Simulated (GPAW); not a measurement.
Computed results, one entry a study.

How the form of the self-energy moves the gap of GaAs (P6_3mc). Symmetry: P6_3mc, No. 186, hexagonal system. Conventional cell: a = 3.994 Å, b = 3.994 Å, c = 6.586 Å, α = 90.00°, β = 90.00°, γ = 120.00°. Ga has 4 As at 2.45 to 2.46 Å nearest. Nearest to As lie 4 Ga at 2.45 to 2.46 Å. Farther neighbours are not listed. The calculation used DFT, LDA, plane waves, PAW (and 3 further levels or steps) in GPAW 26.7.0, with cutoff 450 eV, GPAW PAW setups 1.2.1 data release, 3×3×2 k-mesh, nbands 594 in one of its runs. The G0W0, Godby-Needs plasmon pole is 1.529 eV, the one-shot HSE06 is 1.322 eV and the G0W0, extrapolated in the cutoff is 1.600 eV. The one-shot PBE0 is 2.056 eV. The G0W0, full frequency, Hilbert transform is 1.555 eV. The known limits are not at the basis limit; no spin-orbit coupling; coarse k mesh. It took 6 runs, 13 min in all on 4 MPI ranks of Intel Xeon Platinum 8259CL at 2.50GHz (Skylake/Cascade Lake), shared host (the runs of this entry). One-shot HSE06: −0.207 eV against G0W0, Godby-Needs plasmon pole. G0W0, extrapolated in the cutoff: +0.070 eV against G0W0, Godby-Needs plasmon pole, at other bands or cutoff, so not like for like. The cell and positions are those that the Materials Project relaxed with its own functionals (PBE, PBE+U or r2SCAN), kept fixed. This is not the form that GaAs usually takes at ambient conditions. Limits: no spin-orbit coupling. Bands and cutoff are finite, so the gap is not at the basis limit. The miss can reach some tenths of an eV and take either sign; the mesh is an error of its own. The 3×3×2 mesh is coarse for this cell, which bears on the long-range parts of exchange and screening.

```xyz
4
Lattice="3.9936 0.0000 0.0000 -1.9968 3.4586 0.0000 0.0000 0.0000 6.5861" Properties=species:S:1:pos:R:3 pbc="T T T"
Ga    0.0000    2.3057    6.5861
Ga    1.9968    1.1529    3.2931
As    0.0000    2.3057    2.4633
As    1.9968    1.1529    5.7564
```

[Paths, hosts, dates, memory and timing lines, banners, echoed tables and standing remarks are left out of the program output.]

[Logs are printed without paths, hosts, clocks, repeated set-up lines and the standing remarks that a program may print on its own settings, such as how far it seeks lower states.]

[Runs of the session that timed out or met a known fault of the program may be left out.]

[Hosts, paths, dates, database ids (printed as entryN), source tags and the programs' standing remarks are cut or masked in the printed files.]
